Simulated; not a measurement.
Records of electronic-structure calculations.

Quasi-harmonic thermodynamics of BeTe (F-43m). It takes space group F-43m (No. 216, cubic). The conventional cell has a = 5.717 Å, b = 5.717 Å, c = 5.717 Å, α = 90.00°, β = 90.00°, γ = 90.00°. Be has 4 Te at 2.48 Å nearest. Nearest to Te lie 4 Be at 2.48 Å. Farther neighbours and most contacts between anions are not listed. The calculation used DFT RPBE, scalar-relativistic, plane waves, PAW, with cutoff 487.2 eV, 8×8×8 k-mesh, fixed occupations, highest temperature 800 K, 4×4×4 q-mesh in one of its runs. The settings of these figures are RPBE, 487.2 eV, k 8×8×8, q 4×4×4, the volume expansion coefficient at 298 K is 28.00 1e-6/K and the C_P at 298 K is 21.23 J/mol-atom/K. The entropy at 298 K is 27.35 J/mol-atom/K. The isothermal bulk modulus at 298 K is 50.11 GPa. The Grüneisen parameter at 298 K is 0.9489 and the volume at 298 K is 23.66 Å³/atom. The principal linear expansion coefficients at 298 K are 9.334, 9.334, 9.334 1e-6/K. It took 7 runs, 16 min in all on 2 threads of Arm Neoverse V2, shared host (the runs of this entry). Near room temperature BeTe expands by 28.0 × 10⁻⁶/K in volume by RPBE, with C_P = 21.2 J/(mol K) per mole of atoms and B_T = 50.1 GPa. C_P at room temperature is 85 % of the classical 3R an atom, so the stiffest modes are still partly frozen out. The database entry behind the starting cell differs from later determinations by our own check (an axis about 1.5 % short against later determinations). The program's warnings: phonon interpolation lacks quadrupole term and thermal expansion settings.

[Hosts, paths, dates, database ids (printed as entryN), source tags and the programs' standing remarks are cut or masked in the printed files.]

[A step with changed settings may run another functional than the one named; its input shows which.]
